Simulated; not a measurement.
# SiC (P6_3mc): N_i (void), q = −1, part 2 of 2

Aim: the structure, spin and electronic states of N_i (void) in SiC (P6_3mc) with charge −1. The model is a cell of 108 host atoms with 1 N put in.

Plane-wave PAW DFT, r2SCAN; relaxation and single points of a defect supercell at fixed charge in a uniform background.

So far: Starting point; Relaxation, r2SCAN.

### Step 2. Relaxation, r2SCAN (continued)

Level of this step: plane-wave PAW DFT, r2SCAN; relaxation of all atoms of a defect supercell at fixed charge in a uniform background; PAW set soft_1.

The steps of the relaxation:

```
step  energy less that of the first step (eV)  largest force component (eV/Å)
   1                                   0.0000                          3.4018
   2                                  -3.3761                          2.1425
   3                                  -5.0455                          2.2502
   4                                  -5.4414                          3.0445
   5                                  -6.0670                          1.4237
   6                                  -6.4834                          1.9418
   7                                  -7.0001                          1.8415
   8                                  -7.4893                          1.4630
   9                                  -7.9521                          1.4592
  10                                  -8.3144                          0.8174
  11                                  -8.6078                          0.6276
  12                                  -8.7952                          1.1893
  13                                  -8.9224                          0.8920
  14                                  -9.0673                          0.6404
  15                                  -9.1750                          0.2576
  16                                  -9.1796                          0.1403
  17                                  -9.1815                          0.0850
  18                                  -9.1757                          0.3115
  19                                  -9.1833                          0.0158
```

Relaxation step 18 was tried and not accepted.

The atoms that moved most (Å, from the sites as typed, ahead of the random displacement):

```
atom      dx      dy      dz  length
N109   0.512  -1.491  -0.223   1.593
  C8  -0.133  -0.040  -0.504   0.523
 Si5   0.062   0.054   0.356   0.366
 C11   0.091   0.077   0.202   0.234
Si74  -0.091   0.025  -0.126   0.158
Si98  -0.048  -0.045  -0.130   0.146
 Si3   0.051   0.045   0.116   0.135
 C82  -0.055   0.026  -0.101   0.118
```

The largest force component ends at 0.0158 eV/Å, within the tolerance of 0.02 eV/Å. The energy fell by 9.18 eV, counted from the randomly displaced start.

Neighbours of N109 at the end:

```
atom  distance (Å)
  C8         1.425
 Si5         1.608
 Si2         1.765
 C11         2.393
Si98         2.636
Si74         2.676
 C44         2.682
 C56         2.719
```

Among the bonds that opened: C8–Si5 1.89 to 2.76 Å.

Among the atoms that came to bonding distance: Si2–N109 1.77 Å (from 2.37); Si5–N109 1.61 Å (from 2.01); C8–N109 1.43 Å (from 2.01).

### Step 3. Levels and charges at this geometry

Defect states can disperse in a cell of this size, so the energy is taken again at a 2×2×2 shifted mesh, on the relaxed structure. This run also reports how far each state near the gap is spread.

The sampling is now a 2×2×2 shifted mesh.

The input, qm1.point/input.yaml:

```yaml
crystal:
  checkpoint: "../qm1.relax.run"
  host: checkpoint
total_charge: -1
basis:
  ecutwfc: 500
  xc_grid: 2
hamiltonian:
  xc: r2scan
  pseudopotentials: { kind: paw, paw: { folder: soft_1 } }
kpoints:
  mp_grid: { grid: [2, 2, 2], shift: [0.5, 0.5, 0.5] }
scf:
  occupations: { method: fermi_dirac, width: 0.01 }
  max_iter: 60
output:
  forces: true
  eigenvalues: true
  charged_corrections:
    epsilon: [7.09, 7.09, 7.35]
    static_epsilon: [10.43, 10.43, 10.95]
    defect_position: [0.111111, 0.222222, 0.437048]
  eigenstates: { localisation: true }
  populations: true
  band_densities: [{ bands: [v1, v1] }, { bands: [c1, c1] }]
  write_density: true
  write_potential: true
  volumetric_format: npy
checkpoint:
  read: "../qm1.relax.run"
  write: "../qm1.point.run"
  compress: false
  write_wavefunctions: false
  write_every: 100000
```

On the command line:

```sh
$ dft run input.yaml --threads 4 --pin off --max-ram 15073MiB --backend cpu --events-out ev --progress --plain --runs-dir out
```

Numbers of over 12 decimals in the logs are rounded to 6 here.

Output:

```text
[...]
crystal.checkpoint: the structure is that of <dir>, a `relax` run, at its step 19: its result, under r2scan at a charge of -1 e; 109 atoms read, 0 with a starting moment; crystal.structure_sha256 for this input is
[...]
Crystal: 109 atoms, lattice volume = 1116.095 Å³
Basis set: ecut = 500 eV, 28399 PW (Γ), exchange–correlation on 144×144×240 points (8 copies of the dense FFT grid, shifted against one another)
Bands: 328, of which v1, the nominal top of the filled ones, is band 219 counted from 1 (218 counted from 0)
Symmetry: 1 space group operations
[...]
k-points: 4 of 8 (time reversal used)
[...]
Stability of the state it starts from, as read at its close in the unpolarized treatment: not read negative (Ritz values of 1 − χ₀K, real part plus size of imaginary part, from 0.95 to 1.3, by its mixing steps under no symmetry)
[...]
SCF iter   7: F=-48501.543212 eV  HF=-48501.543212 eV  |F-HF|=1.89e-10  |Δ(HF+E_count)|=   9.84e-8  Δρ=8.09e-7  dr2=7.38e-9  dr2_τ=6.44e-10  ethr=2.28e-11  ⟨swp⟩=14.2  Hψ=9322  notcnv=0
SCF 1 converged in 7 iterations: F = -48501.543212 eV  dr2 = 7.38e-9
[...]
SCF converged after 7 iterations
Free energy (F): -48501.543212 eV
[...]
Internal energy: -48501.543212 eV  (E = F + TS)
E sigma→0 (E₀):  -48501.543212 eV
Fermi energy:    11.251719 eV
[...]
--- Forces (eV/Å), atoms counted from 1 ---
  atom   1  Si     0.04240778    -0.01690946     0.02491996
  atom   2  Si     0.02166706    -0.01466069     0.07369009
  [... 2 atoms left out ...]
  atom   5  Si     0.03546019     0.01146764     0.05749254
  [... 2 atoms left out ...]
  atom   8  C      0.05177354    -0.18847390     0.11814974
  [... 5 atoms left out ...]
  atom  14  Si    -0.04550792     0.07382075     0.04967057
  [... 2 atoms left out ...]
  atom  17  Si     0.05887601    -0.00511563     0.03493364
  [... 2 atoms left out ...]
  atom  20  C      0.08511656    -0.05450049    -0.06702470
  [... 2 atoms left out ...]
  atom  23  C     -0.04263463     0.01639940    -0.03351716
  [... 29 atoms left out ...]
  atom  53  Si     0.05122564    -0.01057682    -0.03386364
  [... 2 atoms left out ...]
  atom  56  C      0.08313539    -0.12101902     0.13222055
  [... 52 atoms left out ...]
  atom 109  N      0.10474117     0.16482980    -0.20409534
  max |Σ_I F_I| component: 5.75e-2 eV/Å
[...]
F Makov-Payne    = n/a  (the rows are of the electrons' constant alone; dft place-levels tells what screens the charge)
[...]
--- Band table (eV) ---
[...]
[... further k-points left out ...]
--- Löwdin populations: 109 sites ---
  site symbol       q [e]
     0     Si      2.9353
     1     Si      2.8317
  [... 2 atoms left out ...]
     4     Si      2.8440
  [... 2 atoms left out ...]
     7      C      4.7080
  [... 5 atoms left out ...]
    13     Si      2.9381
  [... 2 atoms left out ...]
    16     Si      2.9518
  [... 2 atoms left out ...]
    19      C      4.9803
  [... 2 atoms left out ...]
    22      C      4.9723
  [... 29 atoms left out ...]
    52     Si      2.9413
  [... 2 atoms left out ...]
    55      C      4.9788
  [... 52 atoms left out ...]
   108      N      5.7366
  spilling = 0.010496 (of n_electrons = 438.000000)
--- Band densities, each state counted as filled ---
  window                                       electrons  max residual (eV)  cut levels
  bands: [v1, v1]                               2.000000             2.7e-9           0
  bands: [c1, c1]                               2.000000             4.4e-4           0
```

Run time: 3.9 min. Hardware: 4 threads of Arm Neoverse V1, shared host; peak memory 8.1 GiB.

The column dr2 measures how far the density is from self-consistency, as an energy; F and HF (Harris–Foulkes) agree once it is small.

Under r2SCAN at a 2×2×2 shifted mesh the largest force component on this structure is 0.20 eV/Å, so it isn't at rest in these settings.

States next to the filling edge at the first k-point, on the run's own zero (eigenstates.tsv). The participation number counts the atoms that a state is spread over, of 109; bands count from 0.

```
spin  band  energy (eV)  occupation  participation  largest share on  share
both   213        8.935        2.00           73.9              C106   0.03
both   214        9.000        2.00           62.9               C11   0.06
both   215        9.075        2.00           60.2               C11   0.06
both   216        9.186        2.00           78.2               C82   0.03
both   217       10.294        2.00            6.6              N109   0.33
both   218       10.410        2.00            7.8              N109   0.25
both   219       12.273        0.00           96.0               Si5   0.02
both   220       12.379        0.00           92.6              Si27   0.02
both   221       12.553        0.00           95.5              Si28   0.02
both   222       12.608        0.00           86.6              Si16   0.02
both   223       12.929        0.00          101.2              Si63   0.02
```

Under r2SCAN at the first k-point of a 2×2×2 shifted mesh, the highest filled state is spread over 8 of 109 atoms, and the lowest empty one, 1.86 eV above it, is spread over 96 of 109 atoms.

Löwdin populations of the atoms near the centre, and their excess over far atoms of the same element, which can also hold differences between inequivalent host sites (the log counts sites from 0):

```
atom  distance from the centre (Å)  electrons  excess
N109                          1.59      5.737       -
Si17                          2.01      2.952   0.008
Si53                          2.02      2.941  -0.002
 C56                          2.03      4.979  -0.006
 C20                          2.03      4.980  -0.005
 Si5                          2.16      2.844  -0.100
  C8                          2.33      4.708  -0.277
 Si2                          2.34      2.832  -0.112
```

Smooth density of the highest filled band in the bc plane at fractional x = 0.111, through the centre, with atoms of Si and C and N within 0.45 Å of it.

Ten steps, logarithmic in the rise over the least value, from '_' (0.00 Å⁻³) to '@' (0.28 Å⁻³), each cell a mean:
```
____________________________________________________
____________________________________________________
____________________________________________________
____________________________________________________
____________________________________________________
____________________________________________________
____________________________________________________
____________________________________________________
____________________________________________________
____________________________________________________
____________________________________________________
::....::..______________________________________..::
++--==++==::..______________________________..::--==
@@@@@@%%++--..______________________________..::==##
%%@@@@**==..__________________________________..--++
++****++==::..________________________________..::==
######**++--::..____________________________..::--++
------::::....________________________________....::
::::::....________________________________________..
..........________________________________________..
____________________________________________________
____________________________________________________
______________________________________________..____
____________..______________________________________
```
Columns run along b (9.2 Å), rows up along c (15.1 Å). Atoms in or near the plane, at fractional coordinates: Si at (0.22, 0.83), Si at (0.22, 0.17), C at (0.22, 0.71), C at (0.22, 0.04), Si at (0.56, 0.83), Si at (0.56, 0.17), C at (0.56, 0.71), C at (0.56, 0.04), Si at (0.89, 0.83), Si at (0.89, 0.17), C at (0.89, 0.71), C at (0.89, 0.04), N at (0.04, 0.42).

Smooth density of the lowest empty band in the bc plane at fractional x = 0.111, through the centre, with atoms of Si and C and N within 0.45 Å of it.

Ten steps, logarithmic in the rise over the least value, from '0' (0.01 × 1e-2 Å⁻³) to '9' (1.19 × 1e-2 Å⁻³), each cell a mean:
```
34433213567654223567653223
43223344556555554455555554
32234555432356665322356665
33455444554555544444565444
54455446777776446667776445
55556546777766655567776555
33456667665567875455567776
78864577766556777777546777
99985246777764357888753357
88874124555541025676530246
55544444455422333455433455
66665555555566666545666666
44433445545677777644555543
98774234556666666555443346
76654111344332222344311146
33432223444455444444433333
02344445555667766554555543
31244555422467776522456765
41245665443356775433457876
54555444433334445554334555
66676334334555356665544356
56654333333444345554333345
23345555421257643332245664
32456665566567764456567775
```
Columns run along b (9.2 Å), rows up along c (15.1 Å). Atoms in or near the plane, at fractional coordinates: Si at (0.22, 0.83), Si at (0.22, 0.17), C at (0.22, 0.71), C at (0.22, 0.04), Si at (0.56, 0.83), Si at (0.56, 0.17), C at (0.56, 0.71), C at (0.56, 0.04), Si at (0.89, 0.83), Si at (0.89, 0.17), C at (0.89, 0.71), C at (0.89, 0.04), N at (0.04, 0.42).

Valence density in the bc plane at fractional x = 0.111, through the centre, with atoms of Si and C and N within 0.45 Å of it. It is the smooth field of the valence electrons, not physical close to the nuclei.

Ten steps, logarithmic in the rise over the least value, from '0' (0.0 e/Å³) to '9' (3.0 e/Å³), each cell a mean:
```
44444555444444554444445554
44433223344432223344432223
55555445555554445555554445
65565335655654345655654345
43445555443445555433455555
32246776532356775422357775
54467888644568887544578887
54567887654567887654578876
44444444444444554444444444
45542112344431112344421113
66653113466542113566542124
56653223567653124566642224
67753112345432012455431134
99974201344421002344321136
89864112466542113566532135
66653223566643224566642124
56553212345432112455432124
44432222344432222344432223
55554444555554445555554445
55555335555555345655654345
43445445443445555433454445
32246776432356776422357765
54467888644568887544578887
54567887654567887655678887
```
Columns run along b (9.2 Å), rows up along c (15.1 Å). Atoms in or near the plane, at fractional coordinates: Si at (0.22, 0.83), Si at (0.22, 0.17), C at (0.22, 0.71), C at (0.22, 0.04), Si at (0.56, 0.83), Si at (0.56, 0.17), C at (0.56, 0.71), C at (0.56, 0.04), Si at (0.89, 0.83), Si at (0.89, 0.17), C at (0.89, 0.71), C at (0.89, 0.04), N at (0.04, 0.42).

From the caveats of place-levels on the r2SCAN run of this state at a 2×2×2 shifted mesh, each cut to its opening words:

- charge −1: it parts from the run at its places by a charge that spreads by about 1.4 Å along one vector (1.4 Å or more is wide), by its potential at epsilon [7.09, 7.09, [...]
- charge −1: the far atoms show a dipole or second moment of the defect's charge, for which the correction takes or leaves out 0.104 eV: further moments aren't read, and [...]

### Step 4. Results

```
charge                                                                 : −1
total moment                                                           : none, the run has no spin polarisation
energy gained in the first finished relaxation of this state as set up : 9.18 eV, from the start as set up
largest displacement from the places given at the start                : 1.59 Å
neighbours of N109                                                     : C 1.43, Si 1.61, Si 1.77, C 2.39, Si 2.64, Si 2.68, C 2.68, C 2.72 Å
highest filled state at the first k-point                              : spread over 8 of 109 atoms
lowest empty state at the first k-point                                : 1.86 eV above it, spread over 96 of 109 atoms
```

In words: At charge −1 the cell relaxes by 9.18 eV from its start (a figure that depends in part on that start) in its first finished relaxation; after the last one (r2SCAN) atoms stand up to 1.59 Å from the places given at the start; at the first k-point the highest filled state is spread over 8 of 109 atoms and the lowest empty one lies 1.86 eV above it. place-levels (r2SCAN) holds charge −1 at 0 μB, and puts (0/−1) at 1.40 eV above the valence top, with a gap of 2.37 eV. The energy fell by 9.183 eV from the randomly displaced start; against the sites as typed, N109 ends farthest off, by 1.59 Å. N109 ends 1.59 Å from where it was put, so the defect's name tells the start alone. Against a neutral run at the same places, place-levels reads the difference in charge as wide (1.42 Å where it is widest against the cell, wide from 1.39 Å); the carrier so read can be that of either run. What this leaves open: r2SCAN makes the gap too small and tends to spread out bound carriers; force components of up to 0.20 eV/Å remain in a run at the final settings.

[Logs are printed without paths, hosts, clocks, repeated set-up lines and the standing remarks that a program may print on its own settings, such as how far it seeks lower states.]

[Hosts, paths, dates, database ids (printed as entryN), source tags and the programs' standing remarks are cut or masked in the printed files.]

[A defect's name tells the site on which it was built; relaxed atoms can leave that site.]

[For some hosts the program warned that the k-mesh of the response run may be too coarse for force constants and the static dielectric constant; such warnings are not shown here.]
